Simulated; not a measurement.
# Angle-resolved view of the (100) face of CsCl-type AlCo (slab Al3Co4)

How far below the vacuum do the levels of the (100) face of CsCl-type AlCo (slab Al3Co4) lie, and where along the normal do they sit?

Program: an electronic-structure code. Level of theory: DFT, r2SCAN, plane-wave PAW, default files, scalar-relativistic, in the first sound run; inputs show where later runs differ. Results are calculated unless marked as measured.

### 1. Starting point

Symmetry: Pm-3m, No. 221, cubic system. The conventional cell has a = 2.819 Å, b = 2.819 Å, c = 2.819 Å, α = 90.00°, β = 90.00°, γ = 90.00°. Co has 8 Al at 2.44 Å nearest. Nearest to Al lie 8 Co at 2.44 Å. Farther neighbours are not listed.

### 2. The crystal that the slab is cut from

The crystal itself, as given and without relaxation, is the reference for what the surface changes.

Input file input.yaml:

```yaml
crystal:
  lattice:
    - [2.81940321, 0.0, 0.0]
    - [0.0, 2.81940321, 0.0]
    - [0.0, 0.0, 2.81940321]
  atoms:
    - { symbol: Co, position: [0.5, 0.5, 0.5], spin: 2.0 }
    - { symbol: Al, position: [0.0, 0.0, 0.0] }
magnetization:
  spin_polarized: true
kpoints:
  mp_grid: { grid: [14, 14, 14] }
scf:
  occupations: { method: fermi_dirac, width: 0.05 }
  n_extra_bands: 12
hamiltonian:
  xc: r2scan
  pseudopotentials: { kind: paw }
output:
  forces: true
  stress: true
  efg: { contact_densities: true }
  dos:
    projected: true
    de: 0.05
    e_range: [-30, 12]
    nscf_kmesh: { grid: [20, 20, 20] }
```

The run is started by

```sh
> dft run input.yaml --threads 4 --pin off --max-ram 8192MiB --backend cpu --events-out ev --progress --plain --runs-dir out
```

Numbers of over 12 decimals in the logs are rounded to 6 here.

The program printed:

```text
scf.n_extra_bands = 12 over 10 filled bands (N_el = 20.0): the run solves 22 bands
Engine: dft, x86_64-unknown-linux-gnu
Pseudopotentials: kind: paw
Pseudopotential: Co, paw, valence charge 17, recommended cutoff 500 eV (meta_gga), Co.paw
Pseudopotential: Al, paw, valence charge 3, recommended cutoff 500 eV (meta_gga), Al.paw
Functional definition: r2SCAN
  parameter k0 = 0.174
  parameter k1 = 0.065
  parameter a1 = 4.9479
  exchange = r2scan_x(k0 = k0, k1 = k1, a1 = a1)
  correlation = r2scan_c
Crystal: 2 atoms, lattice volume = 22.412 Å³
Basis set: ecut = 500 eV, 587 PW (Γ), exchange–correlation on 96×96×96 points (64 copies of the dense FFT grid, shifted against one another)
Bands: 22, of which v1, the nominal top of the filled ones, is band 10 counted from 1 (9 counted from 0)
Symmetry: 48 space group operations
Space group: Pm-3m (ITA 221), of the structure as read, at distance tolerance 2.8e-5 Å
Magnetic group: BNS 221.92 (UNI 1594), of the structure as read, at distance tolerance 2.8e-5 Å
k-points: 120 of 2744
Non-local potential: Co, projectors of the file, l = 0: 3, l = 1: 2, l = 2: 3, l = 3: 1
Non-local potential: Al, projectors of the file, l = 0: 2, l = 1: 2, l = 2: 1
PAW form: soft (Blöchl's): semilocal exchange-correlation on the pseudo side does not see the compensation charge
PAW frozen core: Co, regenerated for the run's functional (the file was generated under x = pbe(κ = 0.804, μ = 0.219515), c = pbe(β = 0.066725))
PAW frozen core: Al, regenerated for the run's functional (the file was generated under x = pbe(κ = 0.804, μ = 0.219515), c = pbe(β = 0.066725))
PAW one-centre angular grid: Co, 590 points (default); XC on 160 Gauss nodes
PAW one-centre angular grid: Al, 302 points (default); XC on 160 Gauss nodes
Initial density: superposition of atomic densities (chi_scale 0.1, normalization cell)
Starting moments: Σ|m| = 2 μB on 1 of 2 sites
Initial wavefunctions: pseudopotential atomic-orbital guess
Functional: x = r2scan, c = r2scan; τ floored in thin density (d = 2e-4 eV/Å³)
SCF iter   1: F=—  HF=-5671.518523 eV  |F-HF|=—  |Δ(HF+E_count)|=         —  Δρ=6.40e-2 (↑6.40e-2 ↓4.45e-2)  dr2=1.44e0  dr2_τ=1.56e-2  dr2_m=7.75e-2  M=1.404 μB ∫|m|=1.810 μB  β_m=1.00  ethr=3.10e-3  ⟨swp⟩=5.5  Hψ=23110  notcnv=0  defer=272
Mixer restart at iter 1: flushing history
preconditioner: auto → none  [metal: Δε(μ)=0.006 eV  Ē_g=18.669 eV  σ=0.050 eV  W_gap=0.03  n_scr=6 (ndim 8)  ℏωp=27.2 eV  f_vac=0.000  D(μ)=1.81/eV (n_scr^D=18)  sad-step TF]
SCF iter   2: F=—  HF=-5671.248309 eV  |F-HF|=—  |Δ(HF+E_count)|=   2.70e-1  Δρ=2.07e-2 (↑1.34e-2 ↓2.07e-2)  dr2=1.96e-1  dr2_τ=6.95e-3  dr2_m=1.20e-2  M=1.220 μB ∫|m|=1.782 μB  β_m=1.00  ethr=3.10e-3  ⟨swp⟩=2.9  Hψ=10585  notcnv=0  defer=1286  κ⁻¹=1.0e0(r=1)
SCF iter   3: F=—  HF=-5672.792210 eV  |F-HF|=—  |Δ(HF+E_count)|=         —  Δρ=1.89e-1 (↑1.89e-1 ↓1.21e-1)  dr2=8.13e-1  dr2_τ=4.50e-2  dr2_m=4.82e0  M=0.029 μB ∫|m|=0.310 μB  β_m=1.00  ethr=9.81e-4  ⟨swp⟩=2.0  Hψ=7147  notcnv=0  defer=1299
Mixer restart at iter 3: flushing history
SCF iter   4: F=—  HF=-5675.399545 eV  |F-HF|=—  |Δ(HF+E_count)|=    2.61e0  Δρ=2.05e-1 (↑2.05e-1 ↓1.95e-1)  dr2=2.30e1  dr2_τ=5.81e-2  dr2_m=7.25e-3  M=0.152 μB ∫|m|=0.303 μB  β_m=0.30  ethr=2.50e-4  ⟨swp⟩=4.1  Hψ=14230  notcnv=0  defer=1239
SCF iter   5: F=—  HF=-5674.100608 eV  |F-HF|=—  |Δ(HF+E_count)|=    1.30e0  Δρ=1.06e-1 (↑1.06e-1 ↓8.83e-2)  dr2=4.80e0  dr2_τ=2.14e-2  dr2_m=1.65e-2  M=0.055 μB ∫|m|=0.200 μB  β_m=0.51  ethr=2.50e-4  ⟨swp⟩=4.0  Hψ=16345  notcnv=0  defer=1239  κ⁻¹=1.0e0(r=1)
SCF iter   6: F=—  HF=-5672.960619 eV  |F-HF|=—  |Δ(HF+E_count)|=    1.14e0  Δρ=8.43e-3 (↑6.24e-3 ↓8.43e-3)  dr2=4.42e-2  dr2_τ=4.85e-4  dr2_m=8.36e-4  M=0.094 μB ∫|m|=0.233 μB  β_m=1.00  ethr=2.50e-4  ⟨swp⟩=3.5  Hψ=13124  notcnv=0  defer=1197  κ⁻¹=4.1e-4(r=2)
SCF iter   7: F=—  HF=-5672.986610 eV  |F-HF|=—  |Δ(HF+E_count)|=   2.60e-2  Δρ=6.71e-3 (↑5.66e-3 ↓6.71e-3)  dr2=3.08e-2  dr2_τ=1.13e-4  dr2_m=8.35e-5  M=0.096 μB ∫|m|=0.218 μB  β_m=1.00  ethr=2.21e-4  ⟨swp⟩=1.8  Hψ=7926  notcnv=0  defer=1200  κ⁻¹=2.7e-5(r=3)
SCF iter   8: F=—  HF=-5673.018953 eV  |F-HF|=—  |Δ(HF+E_count)|=   3.23e-2  Δρ=1.98e-3 (↑1.98e-3 ↓1.48e-3)  dr2=1.53e-3  dr2_τ=1.46e-5  dr2_m=3.70e-5  M=0.097 μB ∫|m|=0.202 μB  β_m=1.00  ethr=1.54e-4  ⟨swp⟩=2.0  Hψ=6905  notcnv=0  defer=1209  κ⁻¹=2.7e-6(r=4)
SCF iter   9: F=—  HF=-5673.023474 eV  |F-HF|=—  |Δ(HF+E_count)|=   4.52e-3  Δρ=9.27e-4 (↑9.27e-4 ↓7.18e-4)  dr2=2.59e-4  dr2_τ=2.89e-6  dr2_m=4.06e-6  M=0.097 μB ∫|m|=0.202 μB  β_m=1.00  ethr=7.66e-6  ⟨swp⟩=1.8  Hψ=7217  notcnv=0  defer=1200  κ⁻¹=6.4e-7(r=5)
SCF iter  10: F=—  HF=-5673.024563 eV  |F-HF|=—  |Δ(HF+E_count)|=   1.09e-3  Δρ=3.33e-4 (↑3.33e-4 ↓2.34e-4)  dr2=5.11e-5  dr2_τ=2.11e-7  dr2_m=7.51e-7  M=0.098 μB ∫|m|=0.202 μB  β_m=1.00  ethr=1.30e-6  ⟨swp⟩=2.0  Hψ=7802  notcnv=0  defer=1203  κ⁻¹=4.4e-8(r=6)
SCF iter  11: F=—  HF=-5673.024545 eV  |F-HF|=—  |Δ(HF+E_count)|=   1.73e-5  Δρ=1.20e-4 (↑1.09e-4 ↓1.20e-4)  dr2=6.83e-6  dr2_τ=5.99e-8  dr2_m=1.50e-8  M=0.098 μB ∫|m|=0.202 μB  β_m=1.00  ethr=2.55e-7  ⟨swp⟩=1.0  Hψ=5464  notcnv=0  defer=1203  κ⁻¹=1.1e-8(r=7)
SCF iter  12: F=—  HF=-5673.024555 eV  |F-HF|=—  |Δ(HF+E_count)|=   9.38e-6  Δρ=5.28e-5 (↑5.28e-5 ↓5.02e-5)  dr2=1.38e-6  dr2_τ=7.57e-9  dr2_m=2.24e-9  M=0.098 μB ∫|m|=0.202 μB  β_m=1.00  ethr=3.41e-8  ⟨swp⟩=2.4  Hψ=6959  notcnv=0  defer=1203  κ⁻¹=1.3e-9(r=8)
SCF iter  13: F=—  HF=-5673.024555 eV  |F-HF|=—  |Δ(HF+E_count)|=   2.57e-8  Δρ=1.87e-5 (↑1.35e-5 ↓1.87e-5)  dr2=6.90e-8  dr2_τ=1.30e-9  dr2_m=1.43e-8  M=0.098 μB ∫|m|=0.202 μB  β_m=1.00  ethr=6.92e-9  ⟨swp⟩=1.0  Hψ=5296  notcnv=0  defer=1203  κ⁻¹=2.5e-9(r=8)
SCF iter  14: F=—  HF=-5673.024555 eV  |F-HF|=—  |Δ(HF+E_count)|=   2.35e-8  Δρ=4.59e-6 (↑3.39e-6 ↓4.59e-6)  dr2=1.12e-8  dr2_τ=2.46e-10  dr2_m=3.12e-10  M=0.098 μB ∫|m|=0.202 μB  β_m=1.00  ethr=3.45e-10  ⟨swp⟩=1.9  Hψ=6997  notcnv=0  defer=1203  κ⁻¹=9.7e-8(r=8)
SCF iter  15: F=—  HF=-5673.024555 eV  |F-HF|=—  |Δ(HF+E_count)|=   8.33e-9  Δρ=6.80e-6 (↑6.80e-6 ↓1.53e-6)  dr2=5.79e-9  dr2_τ=7.46e-11  dr2_m=3.36e-9  M=0.098 μB ∫|m|=0.202 μB  β_m=1.00  ethr=5.62e-11  ⟨swp⟩=7.8  Hψ=24599  notcnv=0  κ⁻¹=6.9e-9(r=8)
SCF iter  16: F=—  HF=-5673.024555 eV  |F-HF|=—  |Δ(HF+E_count)|=   8.77e-9  Δρ=4.04e-6 (↑4.04e-6 ↓1.18e-6)  dr2=1.57e-9  dr2_τ=2.08e-11  dr2_m=1.37e-9  M=0.098 μB ∫|m|=0.202 μB  β_m=1.00  ethr=2.89e-11  ⟨swp⟩=2.5  Hψ=9274  notcnv=0  κ⁻¹=1.1e-8(r=8)
SCF iter  17: F=—  HF=-5673.024555 eV  |F-HF|=—  |Δ(HF+E_count)|=   6.64e-9  Δρ=1.70e-6 (↑1.70e-6 ↓1.35e-6)  dr2=2.21e-11  dr2_τ=6.84e-12  dr2_m=4.78e-10  M=0.098 μB ∫|m|=0.202 μB  β_m=1.00  ethr=7.84e-12  ⟨swp⟩=2.7  Hψ=9556  notcnv=0  κ⁻¹=3.0e-9(r=8)
SCF iter  18: F=-5673.024555 eV  HF=-5673.024555 eV  |F-HF|=7.28e-10  |Δ(HF+E_count)|=   2.26e-9  Δρ=9.11e-7 (↑6.72e-7 ↓9.11e-7)  dr2=1.24e-11  dr2_τ=1.73e-12  dr2_m=1.28e-10  M=0.098 μB ∫|m|=0.202 μB  ethr=1.00e-12  ⟨swp⟩=2.2  Hψ=8729  notcnv=0
SCF 1 converged in 18 iterations: F = -5673.024555 eV  dr2 = 1.24e-11
  greatest PAW one-centre occupation: 1.002 electrons in one spin orbital (limit 2), on the Co atom at site 0 (counted from 0), in its partial waves of l = 1
this state was not tested for a lower state beside it, because the mixer in use, unlike msr1, does not test its closes by its own steps (another_mixer; see scf.mixing.algorithm and scf.lower_state_search)
NSCF: frozen V_eff on 286 k-points
SCF converged after 18 iterations
Magnetization: 0.0981 μB (10.0490 up, 9.9510 down)
Absolute magnetization: 0.2022 μB (∫|ρ↑−ρ↓|, with the PAW one-centre terms)
Spin contamination: 0.0081 ħ² per cell (⟨S²⟩ above its minimum at these occupations)
Per-site moments (μB) at R_I (Å): [(0.146697, 1.007191), (-0.012186, 1.007191)]
Free energy (F): -5673.024555 eV
Harris-Foulkes:  -5673.024555 eV  (|F-HF|=7.28e-10)
Internal energy: -5673.018295 eV  (E = F + TS)
E sigma→0 (E₀):  -5673.021425 eV
Entropy (-TS):   -0.006260 eV (-3.130 meV/atom)
Fermi energy:    14.952024 eV
--- Per-component energies (eV) ---
  E_band       = -298.763770
  E_kinetic    = 485.677253
  E_local      = -3635.969865  (includes V_loc(G=0)·N_el)
  E_nonlocal   = 468.275230
  E_hartree    = 1574.302398
  E_xc         = -196.918006
  E_vxc        = -265.231298  (∫ρ·V_xc dr)
  E_paw        = -1999.981761  (= ΣΔE_a)
  E_vpaw       = -516.589704  (= ΣTr[D̂ρ^β])
  E_aug_tail   = 0.000033  (compensation charges beyond the density's cutoff)
  E_vtau       = 16.470066  (kinetic-family band-sum trace: ∫τ·v_τ [+ j·A + Jᵃ·Aᵃ] dr)
  E_ewald      = -2368.048262
  E_core_change = -0.355314  (= ΣΔE_core)
  E_smearing   = -0.006260  (= −TS)
  E_closure    = -0.000000  (closes the sum)
  Σ components = -5673.024555   (vs F -5673.024555, Δ=0.00e0)
--- Forces (eV/Å), atoms counted from 1 ---
  atom   1  Co     0.00000000    -0.00000000     0.00000000
  atom   2  Al    -0.00000000     0.00000000    -0.00000000
  max |Σ_I F_I| component: 8.17e-29 eV/Å
--- Stress (GPa, compression-positive) ---
        1.006892       0.000000       0.000000
        0.000000       1.006892       0.000000
        0.000000       0.000000       1.006892
  P = ⅓ Tr σ = 1.0069 GPa (10.069 kbar)
--- PAW observables at the nuclei: V_zz in 10²¹ V/m², potentials from the cell's mean, atoms counted from 1 ---
  atom   1  Co V_zz =    +0.000000   η = 0.0000   by run symmetry: forbidden
            electrostatic potential = -3390.564444 V   contact ρ = 114578.640761 e/Å³   contact ρ_s (e/Å³): all electrons -0.374246, valence +0.063818
  atom   2  Al V_zz =    -0.000000   η = 0.0000   by run symmetry: forbidden
            electrostatic potential = -1236.933555 V   contact ρ = 10065.233801 e/Å³   contact ρ_s (e/Å³): all electrons -0.052900, valence -0.047446
--- Band table (eV; the first three rows and the last of 240) ---
  k-point 0 ↑: bands = [... 6 lower, 11.6176, 13.8233, 13.8233, 13.8233, 21.4498, 21.4498, 21.4498, 24.0637, ... 8 higher]
  k-point 1 ↑: bands = [... 6 lower, 11.6474, 13.7686, 13.7686, 13.8292, 20.4047, 21.5927, 21.5927, 24.0496, ... 8 higher]
  k-point 2 ↑: bands = [... 6 lower, 11.7322, 13.6214, 13.6214, 13.8454, 18.7344, 22.0046, 22.0046, 24.0079, ... 8 higher]
  k-point 119 ↓: bands = [... 6 lower, 10.5387, 15.0716, 15.0716, 17.2555, 17.2555, 17.2555, 20.0937, 20.6123, ... 8 higher]
```

The job ended after 11 s (4 threads of AMD EPYC 7B13 (Zen 3), shared host; peak memory 0.6 GiB; 39 s of CPU time).

The column dr2 measures how far the density is from self-consistency, as an energy; F and HF (Harris–Foulkes) agree once it is small.

Numbers from this step:

| Quantity | Value |
| --- | --- |
| free energy | -5673.0246 eV |
| energy at zero smearing | -5673.0214 eV |
| smearing term TS | 0.006260 eV |
| Fermi energy | 14.95 eV |
| magnetization | 0.09808 μB |
| absolute magnetization | 0.2022 μB |
| site moments | 0.1467, -0.01219 μB |
| symmetry operations | 48 |
| pressure | 1.007 GPa |
| zero of energy | Fermi level |
| share of occupied states in no projected shell | 0.0162 of the occupied states in the window |
| DOS at the Fermi level | 0.5683 states/eV/cell |

The DOS has structure finer than the step of the table below, so its rows give means over 1 eV, whole bins alone (the curve runs from -13.4 to 12.0 eV). Peaks (eV: height): total -3.1: 2.70, -1.7: 6.49, 0.6: 1.61, 10.5: 1.09; Co 3d -3.1: 1.86, -1.7: 6.01, 0.5: 1.24; Al 3p -4.2: 0.634, -3.0: 0.774, -1.7: 0.304, 6.6: 0.406; Al 3s -5.8: 0.176, 4.2: 0.229, 5.0: 0.235; Co 4s -4.2: 0.0990, -1.9: 0.0910, 3.5: 0.217, 7.9: 0.125.

* holds the states left over by the projection beside any projected weight of its own. The DOS by E, zero at the Fermi level; means over each step; values in states/eV/cell:

```tsv
E (eV)	total	Co 3d	Al 3p	Al 3s	Co 4s	Co 4p*
-12	0.0257	6.1e-6	0.00251	0.00959	0.0136	6.5e-5
-11	0.134	3.5e-4	0.0339	0.0449	0.0543	7.8e-4
-10	0.205	0.00224	0.0764	0.0642	0.0602	0.00205
-9	0.270	0.00780	0.116	0.0835	0.0584	0.00364
-8	0.345	0.0219	0.152	0.112	0.0529	0.00565
-7	0.459	0.0646	0.184	0.160	0.0408	0.00838
-6	0.607	0.185	0.215	0.163	0.0352	0.00880
-5	0.608	0.225	0.242	0.0876	0.0453	0.00832
-4	1.38	0.777	0.458	0.0704	0.0572	0.0173
-3	1.93	1.42	0.441	0.0134	0.0113	0.0385
-2	3.77	3.46	0.173	0.00811	0.0655	0.0646
-1	2.05	1.83	0.137	0.00584	0.0172	0.0580
0	0.776	0.595	0.125	0.00830	0.0219	0.0252
1	0.891	0.552	0.234	0.0365	0.0274	0.0416
2	0.357	0.133	0.155	0.0258	0.00526	0.0380
3	0.458	0.105	0.102	0.0387	0.132	0.0806
4	0.813	0.175	0.210	0.189	0.134	0.105
5	0.733	0.116	0.247	0.199	0.0742	0.0968
6	0.792	0.0898	0.313	0.177	0.0915	0.120
7	0.864	0.0664	0.388	0.119	0.115	0.176
8	0.793	0.0414	0.313	0.0772	0.118	0.242
9	0.685	0.0259	0.224	0.0603	0.0901	0.285
10	0.855	0.0218	0.219	0.0548	0.0713	0.489
11	0.793	0.0147	0.188	0.0377	0.0612	0.492
```

This run's widths, added to any smearing of the DOS itself: Gaussian 0.35 eV, Lorentzian 0.05 eV plus 0.08 an eV of depth. Table of intensity by binding energy, zero at the Fermi level; values in % of the maximum within 13 eV:

```tsv
binding energy (eV)	21.2 eV	40.8 eV	60 eV	1486.7 eV	9251.7 eV
-1.0	0.720	0.715	0.713	0.740	1.12
-0.5	1.15	1.14	1.14	1.17	1.64
0.0	5.66	5.62	5.60	5.72	7.21
0.5	11.0	10.9	10.8	11.1	13.8
1.0	38.9	38.9	38.8	38.9	38.7
1.5	94.4	94.4	94.4	94.3	91.0
2.0	73.8	73.8	73.7	74.2	82.6
2.5	35.9	35.8	35.8	36.1	42.5
3.0	34.7	34.5	34.4	34.6	36.5
3.5	24.2	24.0	23.8	24.6	34.4
4.0	19.4	19.0	18.8	20.5	44.8
4.5	11.7	11.4	11.2	13.0	40.7
5.0	7.30	6.98	6.83	8.66	34.5
5.5	6.36	5.98	5.81	7.95	36.0
6.0	5.52	5.09	4.91	7.38	38.8
6.5	4.11	3.67	3.49	6.00	38.2
7.0	3.03	2.61	2.44	4.93	37.5
7.5	2.28	1.91	1.75	4.10	35.9
8.0	1.76	1.44	1.30	3.43	33.6
8.5	1.40	1.12	0.998	2.95	31.8
9.0	1.13	0.891	0.784	2.60	30.2
9.5	0.928	0.718	0.625	2.31	28.6
10.0	0.756	0.581	0.501	2.04	26.6
10.5	0.597	0.466	0.400	1.77	24.1
11.0	0.425	0.365	0.313	1.45	20.4
11.5	-	0.270	0.234	1.06	14.9
12.0	-	0.186	0.166	0.627	8.34
12.5	-	0.135	0.124	0.361	4.26
13.0	-	0.108	0.101	0.245	2.57
```

The spectra weight each projected shell by its atomic cross section (Dirac–Hartree–Slater) and angular factor, for linear light with the analyser at 54.7° from the polarisation. Broadening, on top of any smearing of the DOS itself: a Gaussian of 0.35 eV and a Lorentzian of 0.05 eV plus 0.08 times the binding energy (full widths), Fermi edge at 300 K. Curves are cut 10 eV under the photon energy, above any shell that the free atom's threshold puts out of reach, or at the lower edge of the window: 11.2 eV at 21.2 eV, 13.4 eV at 40.8 eV, 13.4 eV at 60 eV, 13.4 eV at 1486.7 eV and 13.4 eV at 9251.7 eV. Dipole terms alone, which is rough above 3 keV; no background, satellites or final-state effects.

Share of each shell in the spectrum's area (%), by photon energy:

```tsv
shell	21.2 eV	40.8 eV	60 eV	1486.7 eV	9251.7 eV
Co 4s	0.3	0.3	0.2	3.7	37.3
Co 3d	94.7	96.3	97.1	88.1	32.0
Al 3s	2.0	1.2	0.9	6.0	28.0
Al 3p	2.6	2.2	1.8	1.9	1.6
```

At the Fermi level the DOS is 0.57 states/eV a cell, and on the broadened curves Co 3d holds 78 % of the total there.

[end of part 1 of 4]

[Logs are printed without paths, hosts, clocks, repeated set-up lines and the standing remarks that a program may print on its own settings, such as how far it seeks lower states.]

[Hosts, paths, dates, database ids (printed as entryN), source tags and the programs' standing remarks are cut or masked in the printed files.]

[Maps of the electrostatic potential energy from the program leave out the sawtooth potential of an applied field or a dipole correction, so their vacuum need not be flat; work functions include it.]
